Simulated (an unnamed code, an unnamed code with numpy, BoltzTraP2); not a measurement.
# Ca2AsI: band edges, effective masses and transport, part 2 of 3

Aim: where do the bands of Ca2AsI have their extrema, how heavy are electrons and holes, and what Seebeck coefficient follows?

unnamed code; DFT LDA, scalar-relativistic, plane waves, PAW.

So far, gap on the ground-state mesh (eV): step 2 (a first look on a coarse mesh) 1.46; step 3 (relaxing cell and atoms, k-mesh 9×9×9, smearing width 0.02 eV) 1.25. The relaxed cell has a = 4.267, c = 21.618 Å (conventional setting).

**5. Tight relaxation**

The runs that follow take small differences, which need a base closer to rest than an ordinary relaxation gives.

Input file input.yaml:

```yaml
crystal:
  lattice:
    - [2.1333652197, 1.2316991454, 7.2060079084]
    - [-2.1333652197, 1.2316991454, 7.2060079084]
    - [0.0, -2.4633978062, 7.2060079912]
  atoms:
    - { symbol: Ca, position: [0.2326522509, 0.2326522509, 0.2326522509] }
    - { symbol: Ca, position: [0.7673477491, 0.7673477491, 0.7673477491] }
    - { symbol: As, position: [0.5, 0.5, 0.5] }
    - { symbol: I, position: [1.0, 0.0, 0.0] }
kpoints:
  mp_grid: { grid: [9, 9, 9] }
hamiltonian:
  xc: lda
scf:
  occupations: { method: fixed }
output:
  forces: true
  stress: true
  eigenvalues: true
relax:
  adjacent_minimum: "off"
  f_tol: 0.001
  max_steps: 60
  cell: { stress_tol: 0.01 }
```

Launch:

```sh
$ dft run input.yaml --threads 2 --pin off --max-ram 5120MiB --backend cpu --events-out ev --progress --plain --runs-dir out
```

Numbers of over 12 decimals in the logs are rounded to 6 here.

Output:

```text
[...]
Crystal: 4 atoms, lattice volume = 113.610 Å³
Basis set: ecut = 420 eV, 2209 PW (Γ), FFT grids on a1−a3, a2−a3, a3
Bands: 32, of which v1, the nominal top of the filled ones, is band 26 counted from 1 (25 counted from 0)
Symmetry: 12 space group operations
[...]
k-points: 85 of 729
[...]
--- Relaxed structure (4 steps of the walk, 3 accepted, 1 SCFs on fresh bases) ---
[...]
cell:  # Å, volume = 113.6319 Å³
    - [2.133817, 1.231960, 7.204355]
    - [-2.133817, 1.231960, 7.204355]
    - [0, -2.463920, 7.204355]
  atoms:
    - { symbol: Ca, position: [0.232641, 0.232641, 0.232641] }
    - { symbol: Ca, position: [0.767359, 0.767359, 0.767359] }
    - { symbol: As, position: [0.5, 0.5, 0.5] }
    - { symbol: I, position: [1.0, 0.0, 5.551115123125783e-17] }
[key lines of the parts left out:]
SCF converged after 5 iterations
Free energy (F): -15680.658613 eV
Fermi energy:    7.683358 eV
P = ⅓ Tr σ = 0.0005 GPa (0.005 kbar)
```

The job ended after 27 s (2 threads of Intel Xeon Platinum 8375C at 2.90GHz (Ice Lake), shared host; peak memory 0.61 GiB; 52 s of CPU time).

Little changed from the start: no atom moved by 0.005 Å and no cell edge by 0.1 %.

Numbers from this step:

```
pressure                            : 5.21e-4 GPa
volume per atom                     : 28.41 Å³
gap on the ground-state mesh        : 1.251 eV
direct gap on the ground-state mesh : 1.578 eV
```

**6. Band mesh and path**

Transport needs the bands over the whole zone. They are solved at fixed density on 18×18×18 points, with empty bands.

Input file input.yaml:

```yaml
crystal:
  lattice:
    - [2.1338172981, 1.2319601529, 7.2043550867]
    - [-2.1338172981, 1.2319601529, 7.2043550867]
    - [0.0, -2.4639198214, 7.2043551695]
  atoms:
    - { symbol: Ca, position: [0.2326414727, 0.2326414727, 0.2326414727] }
    - { symbol: Ca, position: [0.7673585273, 0.7673585273, 0.7673585273] }
    - { symbol: As, position: [0.5, 0.5, 0.5] }
    - { symbol: I, position: [1.0, 0.0, 0.0] }
kpoints:
  mp_grid: { grid: [9, 9, 9] }
  band_path:
    path:
      - [[0.0, 0.0, 0.0], [0.5, 0.5, 0.5], [0.81383885, 0.18616115, 0.5]]
      - [[0.5, -0.18616115, 0.18616115], [0.5, 0.0, 0.0], [0.0, 0.0, 0.0], [0.34308057, -0.34308057, 0.0]]
      - [[0.65691943, 0.0, 0.34308057], [0.5, 0.0, 0.5], [0.0, 0.0, 0.0]]
    npoints: 8
hamiltonian:
  xc: lda
scf:
  occupations: { method: gaussian, width: 0.01 }
  n_extra_bands: 10
output:
  eigenvalues: true
  boltztrap: { nscf_kmesh: [18, 18, 18] }
checkpoint:
  read: start.run
  write: ck
  compress: false
  write_wavefunctions: false
  write_every: 100000
```

Output:

```text
[...]
Crystal: 4 atoms, lattice volume = 113.632 Å³
Basis set: ecut = 420 eV, 2209 PW (Γ), FFT grids on a1−a3, a2−a3, a3
Bands: 36, of which v1, the nominal top of the filled ones, is band 26 counted from 1 (25 counted from 0)
Symmetry: 12 space group operations
[...]
k-points: 85 of 729
[...]
SCF iter   3: F=-15680.658613 eV  HF=-15680.658613 eV  |F-HF|=9.64e-11  |Δ(HF+E_count)|=  7.09e-11  Δρ=3.28e-7  dr2=1.32e-10  ethr=1.00e-12  ⟨swp⟩=1.1  Hψ=6471  notcnv=0
SCF 1 converged in 3 iterations: F = -15680.658613 eV  dr2 = 1.32e-10
[...]
NSCF: frozen V_eff on 59 k-points
[...]
SCF converged after 3 iterations
Free energy (F): -15680.658613 eV
[...]
Internal energy: -15680.658613 eV  (E = F + TS)
E sigma→0 (E₀):  -15680.658613 eV
Fermi energy:    8.308776 eV
[...]
--- Band table (eV; the first three rows and the last of 85) ---
  k-point 0: bands = [... 22 lower, 5.0582, 7.1430, 7.6834, 7.6834, 9.9215, 10.5215, 10.5215, 10.6295, ... 6 higher]
  k-point 1: bands = [... 22 lower, 4.9983, 7.0537, 7.2512, 7.6182, 10.2528, 10.5296, 10.7613, 10.8103, ... 6 higher]
  k-point 2: bands = [... 22 lower, 4.8507, 6.5242, 6.9393, 7.4962, 10.0315, 10.7887, 10.9895, 11.3230, ... 6 higher]
  k-point 84: bands = [... 22 lower, 5.0383, 6.1016, 7.2727, 7.4508, 10.1043, 10.8214, 10.9380, 10.9725, ... 6 higher]
```

The job ended after 28 s (2 threads; peak memory 1.2 GiB).

The electronic bands at the labelled points (eV, zero at the Fermi level of the run; v1 is the highest filled band, c1 the lowest empty one):

```tsv
point	v4	v3	v2	v1	c1	c2	c3	c4
Γ	-3.25	-1.17	-0.62	-0.62	1.61	2.21	2.21	2.32
halfway	-3.23	-1.81	-0.74	-0.74	1.68	2.36	2.36	2.83
T	-3.20	-2.41	-0.85	-0.85	1.64	2.58	2.58	2.80
halfway	-3.67	-1.66	-1.65	-1.05	1.64	1.99	2.96	2.98
H2	-4.36	-2.10	-1.99	-1.17	2.07	2.13	3.08	3.23
jump to H0	-4.36	-2.10	-1.99	-1.17	2.07	2.13	3.08	3.23
halfway	-4.32	-2.56	-1.49	-1.36	1.97	2.94	2.95	2.98
L	-3.73	-2.81	-1.51	-0.97	1.42	2.13	3.06	3.72
halfway	-3.50	-1.94	-1.41	-0.84	1.66	2.46	2.72	3.16
Γ	-3.25	-1.17	-0.62	-0.62	1.61	2.21	2.21	2.32
halfway	-3.77	-2.10	-1.43	-1.06	2.00	2.47	2.83	3.15
S0	-4.35	-2.07	-2.05	-1.18	2.01	2.38	2.94	3.22
jump to S2	-4.35	-2.07	-2.05	-1.18	2.01	2.38	2.94	3.22
halfway	-4.16	-2.25	-1.42	-1.13	1.13	2.28	2.90	3.22
F	-3.73	-2.29	-1.13	-0.96	0.59	2.15	2.36	3.39
halfway	-3.49	-1.99	-1.34	-0.88	1.71	2.04	2.76	2.89
Γ	-3.25	-1.17	-0.62	-0.62	1.61	2.21	2.21	2.32
```

The path shows an indirect gap of 1.22 eV (valence top at Γ, conduction bottom at F). The least direct gap is 1.55 eV.

**7. Effective masses**

The curvature is taken from levels at small steps around each extremum, in 13 directions and at two step lengths.

input.yaml, the sections that differ from step 6:

```yaml
kpoints:
  mp_grid: { grid: [9, 9, 9] }
output:
  eigenvalues: true
  eigenstates:
    kpoints:
      - [0.0, -0.5, -0.5]
      - [0.002716861, -0.502716861, -0.5]
      - [0.00156858, -0.49843142, -0.50313716]
      - [0.00917287, -0.49082713, -0.49082713]
      - [0.003030264, -0.500811957, -0.502218307]
      - [0.000811957, -0.503030264, -0.497781693]
      - [0.008407309, -0.495434912, -0.493513801]
      - [-0.004565088, -0.508407309, -0.506486199]
      [... 98 more points cut here ...]
# crystal, hamiltonian, scf, checkpoint: as in step 6
```

Output:

```text
[...]
Crystal: 4 atoms, lattice volume = 113.632 Å³
Basis set: ecut = 420 eV, 2209 PW (Γ), FFT grids on a1−a3, a2−a3, a3
Bands: 36, of which v1, the nominal top of the filled ones, is band 26 counted from 1 (25 counted from 0)
Symmetry: 12 space group operations
[...]
k-points: 85 of 729
[...]
SCF iter   3: F=-15680.658613 eV  HF=-15680.658613 eV  |F-HF|=9.64e-11  |Δ(HF+E_count)|=  7.09e-11  Δρ=3.28e-7  dr2=1.32e-10  ethr=1.00e-12  ⟨swp⟩=1.1  Hψ=6471  notcnv=0
SCF 1 converged in 3 iterations: F = -15680.658613 eV  dr2 = 1.32e-10
[...]
SCF converged after 3 iterations
Free energy (F): -15680.658613 eV
[...]
Internal energy: -15680.658613 eV  (E = F + TS)
E sigma→0 (E₀):  -15680.658613 eV
Fermi energy:    8.308776 eV
[...]
--- Band table (eV; the first three rows and the last of 85) ---
  k-point 0: bands = [... 22 lower, 5.0582, 7.1430, 7.6834, 7.6834, 9.9215, 10.5215, 10.5215, 10.6295, ... 6 higher]
  k-point 1: bands = [... 22 lower, 4.9983, 7.0537, 7.2512, 7.6182, 10.2528, 10.5296, 10.7613, 10.8103, ... 6 higher]
  k-point 2: bands = [... 22 lower, 4.8507, 6.5242, 6.9393, 7.4962, 10.0315, 10.7887, 10.9895, 11.3230, ... 6 higher]
  k-point 84: bands = [... 22 lower, 5.0383, 6.1016, 7.2727, 7.4508, 10.1043, 10.8214, 10.9380, 10.9725, ... 6 higher]
```

Wall time 9.2 s (2 threads); peak memory 0.59 GiB; 18 s of CPU time.

This step gave:

| Quantity | Value |
| --- | --- |
| gap | 1.217 eV |
| least direct gap at the extrema | 1.549 eV |

Principal masses from central differences at 0.008 and 0.03 1/Å; none where several bands meet, where no mass tensor could be fitted or where the gap at the point is too small for a parabola. Band extrema:

```tsv
band	point	k1	k2	k3	valleys in the zone	degeneracy	E - E_VBM (eV)	direct gap there (eV)	m1 (m_e)	m2 (m_e)	m3 (m_e)	DOS mass of one valley (m_e)	conductivity mass (m_e)	non-parabolicity (1/eV)
conduction	F	0	-0.5	-0.5	3	1	1.217	1.549	0.268	0.293	1.48	0.487	0.383	-
valence	Γ	0	0	0	1	2	0	2.238	-	-	-	-	-	-
```

Cartesian directions of the cell. Directional masses, by row:

```tsv
band	point	branch from the edge	offset from the edge (eV)	m along 100 (m_e)	m along 010 (m_e)	m along 001 (m_e)	m along 110 (m_e)	m along 101 (m_e)	m along 011 (m_e)	m along 111 (m_e)
conduction	F	1	0	0.459	0.311	0.411	0.556	0.856	0.462	1.23
valence	Γ	1	0	1.78	1.79	1.2	1.78	1.45	1.25	1.72
valence	Γ	2	0	0.227	0.227	1.2	0.227	0.38	0.396	0.304
```

Band alignment, in eV, zero at the valence-band maximum:

```tsv
	energy (eV)
conduction F	1.22
valence Γ	0.00
valence Γ	0.00
```

The refined gap is 1.217 eV, 34 meV under the value on the ground-state mesh, which misses an extremum. Spin–orbit coupling is left out, and with these heavy atoms it can move the edges and change the masses.

**8. Transport from the interpolated bands**

Boltzmann transport with one relaxation time: doping only moves the chemical potential, and τ drops out of the Seebeck and Hall coefficients.

This step: DFT LDA, scalar-relativistic, plane waves, PAW (unnamed code with numpy post-processing).

Numbers from this step:

- hole density-of-states mass at 300 K: 1.93 m_e, all valleys
- electron density-of-states mass at 300 K: 1.04 m_e, all valleys; rough where light
- gap used: 1.217 eV

Rigid bands, constant relaxation time; rows that the mesh does not resolve are left out; y agrees with x. Transport, by row, the first 40 of 48 rows:

```tsv
T (K)	doping (cm^-3, + holes)	mu - E_VBM (eV)	S x (uV/K)	S z (uV/K)	sigma/tau x (1/(Ω m s))	sigma/tau z (1/(Ω m s))	kappa_e/tau x (W/(m K s))	kappa_e/tau z (W/(m K s))	S² sigma/tau x (W/(m K² s))	S² sigma/tau z (W/(m K² s))	R_H, B along z (cm³/C)	Lorenz number (1e-8 V²/K²)	conductivity mass (m_e)	minority/majority carriers	mean S with tau ~ 1/DOS (uV/K)
300	-1.00e21	1.537	-32.6	-31.9	5.91e19	5.24e19	4.23e14	3.75e14	6.27e10	5.34e10	-0.00539	2.38	0.496	1.00e-27	-15.6
300	-3.00e20	1.365	-68.4	-68	1.98e19	1.78e19	1.34e14	1.20e14	9.28e10	8.25e10	-0.0179	2.25	0.441	2.60e-24	-41.9
300	-1.00e20	1.283	-125.3	-125.4	6.97e18	6.27e18	4.32e13	3.88e13	1.09e11	9.87e10	-0.0536	2.06	0.418	1.90e-22	-89.1
300	-3.00e19	1.23	-210.9	-211.4	2.15e18	1.93e18	1.24e13	1.11e13	9.55e10	8.61e10	-0.178	1.92	0.408	4.80e-21	-167.7
300	-1.00e19	1.195	-299.7	-300.3	7.21e17	6.46e17	4.03e12	3.60e12	6.48e10	5.83e10	-0.534	1.86	0.405	5.60e-20	-253.5
300	-3.00e18	1.162	-401.3	-402	2.17e17	1.94e17	1.20e12	1.07e12	3.50e10	3.14e10	-1.78	1.84	0.404	6.90e-19	-353.9
300	-1.00e18	1.133	-495.4	-496.1	7.24e16	6.48e16	3.98e11	3.56e11	1.78e10	1.60e10	-5.34	1.83	0.403	6.30e-18	-447.6
300	-1.00e17	1.073	-693.5	-694.3	7.24e15	6.48e15	3.98e10	3.56e10	3.48e9	3.12e9	-53.3	1.83	0.403	6.40e-16	-645.6
300	1.00e17	0.1683	778.4	763.9	2.33e15	1.74e15	1.37e10	8.16e9	1.41e9	1.02e9	152	1.85	1.32	6.40e-16	710.5
300	1.00e18	0.1087	580.2	565.6	2.33e16	1.74e16	1.37e11	8.15e10	7.83e9	5.56e9	15.2	1.85	1.32	6.40e-18	512.3
300	3.00e18	0.08	485.8	471.2	6.98e16	5.21e16	4.11e11	2.44e11	1.65e10	1.16e10	5.05	1.86	1.32	7.00e-19	418
300	1.00e19	0.0481	383.3	368.4	2.32e17	1.72e17	1.37e12	8.13e11	3.40e10	2.34e10	1.51	1.86	1.33	6.10e-20	315.5
300	3.00e19	0.0173	291.8	276.4	6.89e17	5.09e17	4.13e12	2.42e12	5.86e10	3.89e10	0.504	1.89	1.34	6.20e-21	224.5
300	1.00e20	-0.0217	198.8	181.1	2.22e18	1.60e18	1.39e13	7.85e12	8.78e10	5.26e10	0.15	1.96	1.4	4.10e-22	132.3
300	3.00e20	-0.0692	129.2	105.1	6.19e18	4.16e18	4.19e13	2.11e13	1.03e11	4.59e10	0.0492	2.11	1.53	2.20e-23	62.8
300	1.00e21	-0.1452	83.7	33.9	1.75e19	8.89e18	1.33e14	4.37e13	1.23e11	1.02e10	0.014	2.36	1.93	3.50e-25	8.9
600	-1.00e21	1.529	-64.2	-62.9	5.81e19	5.15e19	7.85e14	6.90e14	2.39e11	2.03e11	-0.0054	2.25	0.504	3.60e-14	-33
600	-3.00e20	1.35	-124.6	-123.7	1.93e19	1.73e19	2.37e14	2.11e14	2.99e11	2.64e11	-0.018	2.05	0.454	3.80e-12	-84.3
600	-1.00e20	1.252	-201	-200.6	6.69e18	6.00e18	7.70e13	6.85e13	2.70e11	2.42e11	-0.0539	1.91	0.436	7.50e-11	-155
600	-3.00e19	1.175	-297.4	-297.1	2.04e18	1.83e18	2.27e13	2.02e13	1.80e11	1.62e11	-0.179	1.85	0.429	1.10e-9	-248.4
600	-1.00e19	1.113	-389.8	-389.6	6.83e17	6.13e17	7.51e12	6.68e12	1.04e11	9.31e10	-0.538	1.83	0.427	1.10e-8	-339.8
600	-3.00e18	1.05	-492.8	-492.6	2.05e17	1.84e17	2.25e12	2.00e12	4.99e10	4.47e10	-1.79	1.82	0.426	1.30e-7	-442.4
600	-1.00e18	0.9922	-587.2	-587	6.85e16	6.14e16	7.49e11	6.66e11	2.36e10	2.12e10	-5.38	1.82	0.426	1.10e-6	-536.7
600	-1.00e17	0.873	-785.4	-785.3	6.85e15	6.15e15	7.57e10	6.70e10	4.23e9	3.79e9	-53.7	1.83	0.426	1.20e-4	-735
600	1.00e17	0.404	908.6	844.8	1.93e15	1.09e15	3.05e10	8.79e9	1.59e9	7.80e8	141	2.35	1.71	1.20e-4	804.8
600	1.00e18	0.2849	711.3	647.9	1.93e16	1.09e16	2.76e11	6.33e10	9.75e9	4.58e9	14.1	2.07	1.71	1.20e-6	609.9
600	3.00e18	0.228	616.8	553.3	5.78e16	3.27e16	8.27e11	1.89e11	2.20e10	1.00e10	4.71	2.07	1.71	1.30e-7	515.3
600	1.00e19	0.1654	513.5	449.8	1.92e17	1.08e17	2.75e12	6.27e11	5.07e10	2.20e10	1.41	2.07	1.71	1.10e-8	412
600	3.00e19	0.1075	420.3	355.7	5.74e17	3.21e17	8.25e12	1.86e12	1.01e11	4.07e10	0.468	2.08	1.73	1.20e-9	318.5
600	1.00e20	0.0414	321.5	253.9	1.89e18	1.02e18	2.73e13	5.98e12	1.95e11	6.61e10	0.139	2.11	1.76	1.00e-10	218.8
600	3.00e20	-0.0251	239.7	163.9	5.45e18	2.72e18	8.03e13	1.62e13	3.13e11	7.31e10	0.0447	2.16	1.86	9.50e-12	134.8
600	1.00e21	-0.1141	169.4	69.8	1.67e19	6.20e18	2.47e14	4.04e13	4.79e11	3.02e10	0.0118	2.25	2.13	5.10e-13	63.5
900	-1.00e21	1.514	-93.2	-90.4	5.67e19	5.00e19	1.08e15	9.22e14	4.92e11	4.08e11	-0.00542	2.1	0.518	1.90e-9	-51.5
900	-3.00e20	1.322	-167.3	-165.6	1.86e19	1.66e19	3.25e14	2.83e14	5.21e11	4.55e11	-0.0181	1.93	0.472	7.60e-8	-119.6
900	-1.00e20	1.204	-251	-249.7	6.40e18	5.72e18	1.07e14	9.35e13	4.03e11	3.57e11	-0.0541	1.84	0.456	1.00e-6	-200
900	-3.00e19	1.099	-350.6	-349.4	1.94e18	1.74e18	3.18e13	2.79e13	2.39e11	2.12e11	-0.18	1.81	0.451	1.40e-5	-298
900	-1.00e19	1.01	-443.9	-442.8	6.50e17	5.82e17	1.06e13	9.29e12	1.28e11	1.14e11	-0.541	1.81	0.449	1.30e-4	-391
900	-3.00e18	0.9156	-546.5	-545.8	1.96e17	1.75e17	3.40e12	2.86e12	5.84e10	5.21e10	-1.8	1.89	0.448	0.0014	-493.9
900	-1.00e18	0.8309	-634.7	-637.2	6.62e16	5.91e16	1.72e12	1.16e12	2.67e10	2.40e10	-5.29	2.68	0.447	0.013	-586.3
900	-1.00e17	0.6945	-608.5	-711.2	1.27e16	1.07e16	3.61e12	1.42e12	4.69e9	5.41e9	-23.4	26.7	-	0.43	-700.3
```

Mean of the diagonal. Seebeck coefficient against p-type doping:

```tsv
p-type doping (cm^-3)	300 K (μV/K)	600 K (μV/K)	900 K (μV/K)
1.0e17	774	887	-284
1.0e18	575	690	648
3.0e18	481	596	654
1.0e19	378	492	563
3.0e19	287	399	470
1.0e20	193	299	368
3.0e20	121	214	278
1.0e21	67.1	136	187
```

The density of states has structure finer than the step of the table below, so its rows give means over 0.1 eV, whole bins alone (the curve runs from -1.5 to 2.7 eV). Peaks (eV: height): -1.24: 2.87, -0.84: 7.17, -0.68: 6.84, -0.34: 6.36, 2.66: 3.01.

The density of states by energy, zero at the valence-band maximum; means over each step:

```tsv
energy (eV)	density of states (states/eV/cell)
-1.4	1.86
-1.3	2.24
-1.2	2.28
-1.1	1.42
-1.0	1.35
-0.9	3.46
-0.8	6.63
-0.7	6.02
-0.6	6.03
-0.5	3.84
-0.4	3.72
-0.3	4.70
-0.2	2.62
-0.1	0.902
0.0	0.153
0.1	0
0.2	0
0.3	0
0.4	0
0.5	0
0.6	0
0.7	0
0.8	0
0.9	0
1.0	0
1.1	0
1.2	0.0343
1.3	0.241
1.4	0.395
1.5	0.531
1.6	0.671
1.7	0.818
1.8	0.980
1.9	1.17
2.0	1.43
2.1	1.74
2.2	2.00
2.3	2.18
2.4	2.40
2.5	2.34
2.6	2.33
```

The hot, lightly doped rows show conduction by both carriers. Its onset is set by the gap, which a semilocal level does not get right.

Settings: bands on 18×18×18 points, 3242 star functions (5 a point), sums on 120×120×120; no shift of the gap.

The thermal density-of-states mass of electrons, 1.0 mₑ, agrees with 1.0 mₑ from the curvature and the valley count.

[end of part 2 of 3]

[Launcher and loader lines and one remark on files are left out of these logs.]

[Logs are printed without paths, hosts, clocks, repeated set-up lines and the standing remarks that a program may print on its own settings, such as how far it seeks lower states.]

[Hosts, paths, dates, database ids (printed as entryN), source tags and the programs' standing remarks are cut or masked in the printed files.]
